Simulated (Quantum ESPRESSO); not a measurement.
# Magnetic state of RbMnF3 from several starts, part 2 of 3

Aim: find out which collinear order of RbMnF3 costs least.

Quantum ESPRESSO 7.5; PBE with U = 4 eV on Mn d (ortho-atomic projectors); plane waves with GBRV 1.5 PBE potentials, no spin-orbit coupling.

So far, absolute magnetization (μB): step 2 (run 1 (ferro +)) 5.01.

## Step 3: Run 2, typed as antiferro q=(0,0,1/2) +−

The cell is doubled to 10 atoms to hold this order. The wavevector q is in fractions of the reciprocal vectors of the crystal's primitive cell, as the cells of these inputs are built from it; moments change sign between cells as cos(2π q·R).

pw.in

```
&CONTROL
  calculation = 'scf'
  prefix = 'pwscf'
  outdir = './tmp'
  pseudo_dir = './pseudo'
  disk_io = 'nowf'
/
&SYSTEM
  ibrav = 0
  celldm(1) = 8
  nat = 10
  ntyp = 4
  ecutwfc = 40
  ecutrho = 280
  nbnd = 59
  occupations = 'smearing'
  smearing = 'fd'
  degauss = 0.00367493
  nspin = 2
  starting_magnetization(1) = 0
  starting_magnetization(2) = 0.3
  starting_magnetization(3) = -0.3
  starting_magnetization(4) = 0
/
&ELECTRONS
  conv_thr = 2d-08
  electron_maxstep = 150
  mixing_beta = 0.3
/
ATOMIC_SPECIES
Rb     85.4678 rb_pbe_v1.uspp.F.UPF
Mn1    54.9380 mn_pbe_v1.5.uspp.F.UPF
Mn2    54.9380 mn_pbe_v1.5.uspp.F.UPF
F      18.9984 f_pbe_v1.4.uspp.F.UPF
CELL_PARAMETERS alat
   0.9997766468386    0.0000000000000    0.0000000000000
   0.0000000000000    0.9997766468386    0.0000000000000
   0.0000000000000    0.0000000000000    1.9995532936772
ATOMIC_POSITIONS crystal
Rb      0.0000000000    0.0000000000    0.0000000000
Rb      0.0000000000    0.0000000000    0.5000000000
Mn1     0.5000000000    0.5000000000    0.2500000000
Mn2     0.5000000000    0.5000000000    0.7500000000
F       0.5000000000    0.0000000000    0.2500000000
F       0.5000000000    0.0000000000    0.7500000000
F       0.5000000000    0.5000000000    0.0000000000
F       0.5000000000    0.5000000000    0.5000000000
F       0.0000000000    0.5000000000    0.2500000000
F       0.0000000000    0.5000000000    0.7500000000
K_POINTS automatic
6 6 3 0 0 0
HUBBARD {ortho-atomic}
U Mn1-3d 4.0000
U Mn2-3d 4.0000
```

Command:

```console
OMP_NUM_THREADS=1 mpirun -n 4 pw.x -nk 4 -in pw.in > pw.out
```

Log:

```text
[banner, memory and clock lines left out]
Program PWSCF v.7.5 starts

     Message from routine setup:
     using ibrav=0 with symmetry is DISCOURAGED, use correct ibrav instead

     bravais-lattice index     =            0
     lattice parameter (alat)  =       8.0000  a.u.
     unit-cell volume          =    1023.3140 (a.u.)^3
     number of atoms/cell      =           10
     number of atomic types    =            4
     number of electrons       =        90.00
     number of Kohn-Sham states=           59
     kinetic-energy cutoff     =      40.0000  Ry
     charge density cutoff     =     280.0000  Ry
     scf convergence threshold =      2.0E-08
     mixing beta               =       0.3000
     number of iterations used =            8  plain     mixing
     Exchange-correlation=  SLA  PW   PBX  PBC
                           (   1   4   3   4   0   0   0)
     Hubbard projectors: ortho-atomic
     Hubbard parameters of DFT+U (Dudarev formulation) in eV:
     U(Mn1-3d) =  4.0000
     U(Mn2-3d) =  4.0000

     Internal variables: lda_plus_u =T, lda_plus_u_kind = 0

     Internal variables: orbital_resolved =F, hub_pot_fix =F, apply_U = F

     celldm(1)=   8.000000  celldm(2)=   0.000000  celldm(3)=   0.000000
     celldm(4)=   0.000000  celldm(5)=   0.000000  celldm(6)=   0.000000

     crystal axes: (cart. coord. in units of alat)
               a(1) = (   0.999777   0.000000   0.000000 )
               a(2) = (   0.000000   0.999777   0.000000 )
               a(3) = (   0.000000   0.000000   1.999553 )

     reciprocal axes: (cart. coord. in units 2 pi/alat)
               b(1) = (  1.000223  0.000000  0.000000 )
               b(2) = (  0.000000  1.000223  0.000000 )
               b(3) = (  0.000000  0.000000  0.500112 )

     PseudoPot. # 1 for Rb read from file:
     rb_pbe_v1.uspp.F.UPF
     Pseudo is Ultrasoft + core correction, Zval =  9.0

     PseudoPot. # 2 for Mn read from file:
     mn_pbe_v1.5.uspp.F.UPF
     Pseudo is Ultrasoft + core correction, Zval = 15.0

     PseudoPot. # 3 for Mn read from file:
     mn_pbe_v1.5.uspp.F.UPF
     Pseudo is Ultrasoft + core correction, Zval = 15.0

     PseudoPot. # 4 for F  read from file:
     f_pbe_v1.4.uspp.F.UPF
     Pseudo is Ultrasoft, Zval =  7.0

     atomic species   valence    mass     pseudopotential
     Rb                9.00    85.46780     Rb( 1.00)
     Mn1              15.00    54.93800     Mn( 1.00)
     Mn2              15.00    54.93800     Mn( 1.00)
     F                 7.00    18.99840     F ( 1.00)

     Starting magnetic structure
     atomic species   magnetization
     Rb              0.000
     Mn1             0.300
     Mn2            -0.300
     F               0.000

     16 Sym. Ops., with inversion, found ( 8 have fractional translation)

   Cartesian axes

     site n.     atom                  positions (alat units)
         1        Rb     tau(   1) = (   0.0000000   0.0000000   0.0000000  )
         2        Rb     tau(   2) = (   0.0000000   0.0000000   0.9997766  )
         3        Mn1    tau(   3) = (   0.4998883   0.4998883   0.4998883  )
         4        Mn2    tau(   4) = (   0.4998883   0.4998883   1.4996650  )
         5        F      tau(   5) = (   0.4998883   0.0000000   0.4998883  )
         6        F      tau(   6) = (   0.4998883   0.0000000   1.4996650  )
         7        F      tau(   7) = (   0.4998883   0.4998883   0.0000000  )
         8        F      tau(   8) = (   0.4998883   0.4998883   0.9997766  )
         9        F      tau(   9) = (   0.0000000   0.4998883   0.4998883  )
        10        F      tau(  10) = (   0.0000000   0.4998883   1.4996650  )

     number of k points=    20  Fermi-Dirac smearing, width (Ry)=  0.0037
                       cart. coord. in units 2pi/alat
        k(    1) = (   0.0000000   0.0000000   0.0000000), wk =   0.0092593
        k(    2) = (   0.0000000   0.0000000   0.1667039), wk =   0.0185185
        k(    3) = (   0.0000000   0.1667039   0.0000000), wk =   0.0370370
        k(    4) = (   0.0000000   0.1667039   0.1667039), wk =   0.0740741
        k(    5) = (   0.0000000   0.3334078   0.0000000), wk =   0.0370370
        [... 15 further k-points ...]

     Dense  grid:    80981 G-vectors     FFT dimensions: (  45,  45,  90)

     Smooth grid:    34957 G-vectors     FFT dimensions: (  36,  36,  72)

     Check: negative core charge=   -0.000023
     Generating pointlists ...
     new r_m :   0.2916 (alat units)  2.3329 (a.u.) for type    1
     new r_m :   0.2062 (alat units)  1.6496 (a.u.) for type    2
     new r_m :   0.2062 (alat units)  1.6496 (a.u.) for type    3
     new r_m :   0.2062 (alat units)  1.6496 (a.u.) for type    4

     Initial potential from superposition of free atoms

     starting charge      87.9888, renormalised to      90.0000

     negative rho (up, down):  7.422E-02 7.422E-02

     STARTING HUBBARD OCCUPATIONS:

     =================== HUBBARD OCCUPATIONS ===================
     ------------------------ ATOM    3 ------------------------
     Tr[ns(  3)] (up, down, total) =   5.00000  0.00000  5.00000
     Atomic magnetic moment for atom   3 =   5.00000
     [... lines left out ...]
     ------------------------ ATOM    4 ------------------------
     Tr[ns(  4)] (up, down, total) =   0.00000  5.00000  5.00000
     Atomic magnetic moment for atom   4 =  -5.00000
     [... lines left out ...]
     Number of occupied Hubbard levels =   10.0000

     Atomic wfc used for Hubbard projectors are orthogonalized

     Starting wfcs are   70 randomized atomic wfcs

     Self-consistent Calculation

     iteration #  1     ecut=    40.00 Ry     beta= 0.30
     Davidson diagonalization with overlap
     ethr =  1.00E-02,  avg # of iterations =  2.1

     =================== HUBBARD OCCUPATIONS ===================
     ------------------------ ATOM    3 ------------------------
     Tr[ns(  3)] (up, down, total) =   4.95427  0.13549  5.08975
     Atomic magnetic moment for atom   3 =   4.81878
     [... lines left out ...]
     ------------------------ ATOM    4 ------------------------
     Tr[ns(  4)] (up, down, total) =   0.13548  4.95431  5.08978
     Atomic magnetic moment for atom   4 =  -4.81883
     [... lines left out ...]
     Number of occupied Hubbard levels =   10.1795

     Threshold (ethr) on eigenvalues was too large:
     Diagonalizing with lowered threshold

     Davidson diagonalization with overlap
     ethr =  8.62E-04,  avg # of iterations =  1.7

     negative rho (up, down):  7.327E-02 7.327E-02

     total energy              =    -821.18329544 Ry
     estimated scf accuracy    <       0.77489511 Ry

     total magnetization       =    -0.00 Bohr mag/cell
     absolute magnetization    =     9.89 Bohr mag/cell

     iteration #  2     ecut=    40.00 Ry     beta= 0.30
     Davidson diagonalization with overlap
     ethr =  8.61E-04,  avg # of iterations =  2.2

     negative rho (up, down):  7.294E-02 7.294E-02

     total energy              =    -821.27632689 Ry
     estimated scf accuracy    <       0.09687280 Ry

     total magnetization       =     0.00 Bohr mag/cell
     absolute magnetization    =     9.88 Bohr mag/cell

     [... further iterations left out ...]

     iteration # 10     ecut=    40.00 Ry     beta= 0.30
     Davidson diagonalization with overlap
     ethr =  2.89E-10,  avg # of iterations =  2.0

     negative rho (up, down):  7.314E-02 7.314E-02

     total energy              =    -821.29505405 Ry
     estimated scf accuracy    <       0.00000015 Ry

     total magnetization       =     0.00 Bohr mag/cell
     absolute magnetization    =     9.90 Bohr mag/cell

     iteration # 11     ecut=    40.00 Ry     beta= 0.30
     Davidson diagonalization with overlap
     ethr =  1.63E-10,  avg # of iterations =  2.6

     negative rho (up, down):  7.314E-02 7.314E-02

     Magnetic moment per site  (integrated on atomic sphere of radius R)
     atom   1 (R=0.292)  charge=  7.3516  magn= -0.0000
     atom   2 (R=0.292)  charge=  7.3516  magn= -0.0000
     atom   3 (R=0.206)  charge= 12.3657  magn=  4.2453
     atom   4 (R=0.206)  charge= 12.3657  magn= -4.2453
     atom   5 (R=0.206)  charge=  6.7261  magn=  0.0510
     atom   6 (R=0.206)  charge=  6.7261  magn= -0.0510
     atom   7 (R=0.206)  charge=  6.7258  magn= -0.0000
     atom   8 (R=0.206)  charge=  6.7258  magn= -0.0000
     atom   9 (R=0.206)  charge=  6.7261  magn=  0.0510
     atom  10 (R=0.206)  charge=  6.7261  magn= -0.0510

     End of self-consistent calculation

     =================== HUBBARD OCCUPATIONS ===================
     ------------------------ ATOM    3 ------------------------
     Tr[ns(  3)] (up, down, total) =   4.98317  0.20737  5.19054
     Atomic magnetic moment for atom   3 =   4.77580
     [... lines left out ...]
     ------------------------ ATOM    4 ------------------------
     Tr[ns(  4)] (up, down, total) =   0.20737  4.98317  5.19054
     Atomic magnetic moment for atom   4 =  -4.77580
     [... lines left out ...]
     Number of occupied Hubbard levels =   10.3811

     [... lines left out ...]
     the Fermi energy is     8.2685 ev

!    total energy              =    -821.29505412 Ry
     estimated scf accuracy    <          4.4E-09 Ry
     smearing contrib. (-TS)   =      -0.00000000 Ry
     internal energy E=F+TS    =    -821.29505412 Ry

     The total energy is F=E-TS. E is the sum of the following terms:
     one-electron contribution =    -480.17713734 Ry
     hartree contribution      =     283.86984838 Ry
     xc contribution           =    -136.51363518 Ry
     ewald contribution        =    -488.53668907 Ry
     Hubbard energy            =       0.06255908 Ry

     total magnetization       =     0.00 Bohr mag/cell
     absolute magnetization    =     9.90 Bohr mag/cell

     convergence has been achieved in  11 iterations
```

Run time: 39 s. Hardware: 4 MPI ranks of Intel Xeon 6975P-C (Granite Rapids), shared host; peak memory 0.88 GiB.

Spin moment in the atom's sphere by atom:

| atom | spin moment in the atom's sphere (μB) |
| --- | --- |
| Rb1 | 0.00 |
| Rb2 | 0.00 |
| Mn3 | 4.25 |
| Mn4 | -4.25 |
| F5 | 0.05 |
| F6 | -0.05 |
| F7 | 0.00 |
| F8 | 0.00 |
| F9 | 0.05 |
| F10 | -0.05 |

Read from the output:

```yaml
smearing_term_ts: 2.15e-14 eV
magnetization: 0 μB
absolute_magnetization: 9.901 μB
final_state: antiferromagnetic
```

## Step 4: Start 3: antiferro q=(0,1/2,1/2) +−

This order needs a doubled cell of 10 atoms.

pw.in

```
&CONTROL
  calculation = 'scf'
  prefix = 'pwscf'
  outdir = './tmp'
  pseudo_dir = './pseudo'
  disk_io = 'nowf'
/
&SYSTEM
  ibrav = 0
  celldm(1) = 8
  nat = 10
  ntyp = 4
  ecutwfc = 40
  ecutrho = 280
  nbnd = 59
  occupations = 'smearing'
  smearing = 'fd'
  degauss = 0.00367493
  nspin = 2
  starting_magnetization(1) = 0
  starting_magnetization(2) = 0.3
  starting_magnetization(3) = -0.3
  starting_magnetization(4) = 0
/
&ELECTRONS
  conv_thr = 2d-08
  electron_maxstep = 150
  mixing_beta = 0.3
/
ATOMIC_SPECIES
Rb     85.4678 rb_pbe_v1.uspp.F.UPF
Mn1    54.9380 mn_pbe_v1.5.uspp.F.UPF
Mn2    54.9380 mn_pbe_v1.5.uspp.F.UPF
F      18.9984 f_pbe_v1.4.uspp.F.UPF
CELL_PARAMETERS alat
   0.9997766468386    0.0000000000000    0.0000000000000
   0.0000000000000    1.9995532936772    0.0000000000000
   0.0000000000000    0.9997766468386    0.9997766468386
ATOMIC_POSITIONS crystal
Rb      0.0000000000    0.0000000000    0.0000000000
Rb      0.0000000000    0.5000000000    0.0000000000
Mn1     0.5000000000    0.0000000000    0.5000000000
Mn2     0.5000000000    0.5000000000    0.5000000000
F       0.5000000000    0.7500000000    0.5000000000
F       0.5000000000    0.2500000000    0.5000000000
F       0.5000000000    0.2500000000    0.0000000000
F       0.5000000000    0.7500000000    0.0000000000
F       0.0000000000    0.0000000000    0.5000000000
F       0.0000000000    0.5000000000    0.5000000000
K_POINTS automatic
6 3 6 0 0 0
HUBBARD {ortho-atomic}
U Mn1-3d 4.0000
U Mn2-3d 4.0000
```

Log:

```text
     [... lines left out ...]
Program PWSCF v.7.5 starts
     [... lines left out ...]
     number of atoms/cell      =           10
     [... lines left out ...]
     number of electrons       =        90.00
     number of Kohn-Sham states=           59
     kinetic-energy cutoff     =      40.0000  Ry
     charge density cutoff     =     280.0000  Ry
     scf convergence threshold =      2.0E-08
     [... lines left out ...]
     16 Sym. Ops., with inversion, found ( 8 have fractional translation)
     [... lines left out ...]
     number of k points=    24  Fermi-Dirac smearing, width (Ry)=  0.0037
     [... lines left out ...]
     iteration # 11     ecut=    40.00 Ry     beta= 0.30
     [... lines left out ...]
     Magnetic moment per site  (integrated on atomic sphere of radius R)
     atom   1 (R=0.292)  charge=  7.3514  magn=  0.0000
     atom   2 (R=0.292)  charge=  7.3514  magn= -0.0000
     atom   3 (R=0.206)  charge= 12.3667  magn=  4.2387
     atom   4 (R=0.206)  charge= 12.3667  magn= -4.2387
     atom   5 (R=0.206)  charge=  6.7256  magn=  0.0000
     atom   6 (R=0.206)  charge=  6.7256  magn=  0.0000
     atom   7 (R=0.206)  charge=  6.7257  magn=  0.0000
     atom   8 (R=0.206)  charge=  6.7257  magn=  0.0000
     atom   9 (R=0.206)  charge=  6.7262  magn=  0.0497
     atom  10 (R=0.206)  charge=  6.7262  magn= -0.0497
     [... lines left out ...]
     Tr[ns(  3)] (up, down, total) =   4.98251  0.21181  5.19432
     [... lines left out ...]
     Tr[ns(  4)] (up, down, total) =   0.21181  4.98251  5.19432
     [... lines left out ...]
     the Fermi energy is     8.2961 ev
!    total energy              =    -821.29631845 Ry
     estimated scf accuracy    <          2.9E-09 Ry
     smearing contrib. (-TS)   =      -0.00000000 Ry
     [... lines left out ...]
     total magnetization       =     0.00 Bohr mag/cell
     absolute magnetization    =     9.79 Bohr mag/cell
     convergence has been achieved in  11 iterations
```

Wall time 51 s (4 MPI ranks); peak memory 0.95 GiB; 3.4 min of CPU time.

Spin moment in the atom's sphere by atom:

| atom | spin moment in the atom's sphere (μB) |
| --- | --- |
| Rb1 | 0.00 |
| Rb2 | 0.00 |
| Mn3 | 4.24 |
| Mn4 | -4.24 |
| F5 | 0.00 |
| F6 | 0.00 |
| F7 | 0.00 |
| F8 | 0.00 |
| F9 | 0.05 |
| F10 | -0.05 |

Numbers from this step:

```
smearing term TS       : 2.12e-14 eV
magnetization          : 0 μB
absolute magnetization : 9.795 μB
final state            : antiferromagnetic
```

## Step 5: Start 4: antiferro q=(1/2,1/2,1/2) +−

The cell is doubled to 10 atoms to hold this order.

pw.in

```
&CONTROL
  calculation = 'scf'
  prefix = 'pwscf'
  outdir = './tmp'
  pseudo_dir = './pseudo'
  disk_io = 'nowf'
/
&SYSTEM
  ibrav = 0
  celldm(1) = 8
  nat = 10
  ntyp = 4
  ecutwfc = 40
  ecutrho = 280
  nbnd = 59
  occupations = 'smearing'
  smearing = 'fd'
  degauss = 0.00367493
  nspin = 2
  starting_magnetization(1) = 0
  starting_magnetization(2) = 0.3
  starting_magnetization(3) = -0.3
  starting_magnetization(4) = 0
/
&ELECTRONS
  conv_thr = 2d-08
  electron_maxstep = 150
  mixing_beta = 0.3
/
ATOMIC_SPECIES
Rb     85.4678 rb_pbe_v1.uspp.F.UPF
Mn1    54.9380 mn_pbe_v1.5.uspp.F.UPF
Mn2    54.9380 mn_pbe_v1.5.uspp.F.UPF
F      18.9984 f_pbe_v1.4.uspp.F.UPF
CELL_PARAMETERS alat
   1.9995532936772    0.0000000000000    0.0000000000000
   0.9997766468386    0.9997766468386    0.0000000000000
   0.9997766468386    0.0000000000000    0.9997766468386
ATOMIC_POSITIONS crystal
Rb      0.0000000000    0.0000000000    0.0000000000
Rb      0.5000000000    0.0000000000    0.0000000000
Mn1     0.7500000000    0.5000000000    0.5000000000
Mn2     0.2500000000    0.5000000000    0.5000000000
F       0.0000000000    0.0000000000    0.5000000000
F       0.5000000000    0.0000000000    0.5000000000
F       0.0000000000    0.5000000000    0.0000000000
F       0.5000000000    0.5000000000    0.0000000000
F       0.5000000000    0.5000000000    0.5000000000
F       0.0000000000    0.5000000000    0.5000000000
K_POINTS automatic
3 6 6 0 0 0
HUBBARD {ortho-atomic}
U Mn1-3d 4.0000
U Mn2-3d 4.0000
```

Log:

```text
     [... lines left out ...]
Program PWSCF v.7.5 starts
     [... lines left out ...]
     number of atoms/cell      =           10
     [... lines left out ...]
     number of electrons       =        90.00
     number of Kohn-Sham states=           59
     kinetic-energy cutoff     =      40.0000  Ry
     charge density cutoff     =     280.0000  Ry
     scf convergence threshold =      2.0E-08
     [... lines left out ...]
     48 Sym. Ops., with inversion, found (24 have fractional translation)
     [... lines left out ...]
     number of k points=    10  Fermi-Dirac smearing, width (Ry)=  0.0037
     [... lines left out ...]
     iteration # 11     ecut=    40.00 Ry     beta= 0.30
     [... lines left out ...]
     Magnetic moment per site  (integrated on atomic sphere of radius R)
     atom   1 (R=0.292)  charge=  7.3513  magn= -0.0000
     atom   2 (R=0.292)  charge=  7.3513  magn= -0.0000
     atom   3 (R=0.206)  charge= 12.3681  magn=  4.2327
     atom   4 (R=0.206)  charge= 12.3681  magn= -4.2327
     atom   5 (R=0.206)  charge=  6.7257  magn= -0.0000
     atom   6 (R=0.206)  charge=  6.7257  magn= -0.0000
     atom   7 (R=0.206)  charge=  6.7257  magn= -0.0000
     atom   8 (R=0.206)  charge=  6.7257  magn= -0.0000
     atom   9 (R=0.206)  charge=  6.7256  magn= -0.0000
     atom  10 (R=0.206)  charge=  6.7256  magn= -0.0000
     [... lines left out ...]
     Tr[ns(  3)] (up, down, total) =   4.98199  0.21603  5.19802
     [... lines left out ...]
     Tr[ns(  4)] (up, down, total) =   0.21603  4.98199  5.19802
     [... lines left out ...]
     the Fermi energy is     7.9673 ev
!    total energy              =    -821.29747302 Ry
     estimated scf accuracy    <          3.7E-09 Ry
     smearing contrib. (-TS)   =      -0.00000000 Ry
     [... lines left out ...]
     total magnetization       =    -0.00 Bohr mag/cell
     absolute magnetization    =     9.69 Bohr mag/cell
     convergence has been achieved in  11 iterations
```

The job ended after 31 s (4 MPI ranks; peak memory 0.92 GiB).

This step gave:

```yaml
smearing_term_ts: 2.58e-17 eV
magnetization: 0 μB
absolute_magnetization: 9.692 μB
final_state: antiferromagnetic
largest_moment: 4.233 μB
```

(Continued in part 3 of 3.)

[Logs and program files are shortened in this print: banners, set-up blocks, solver, clock and traceback lines can be left out without a mark of their own.]

[Logs are printed without paths, hosts, clocks, repeated set-up lines and the standing remarks that a program may print on its own settings, such as how far it seeks lower states.]

[Hosts, paths, dates, database ids (printed as entryN), source tags and the programs' standing remarks are cut or masked in the printed files.]

[Where a cell is said to come from a database of computed structures, the database is the Materials Project.]
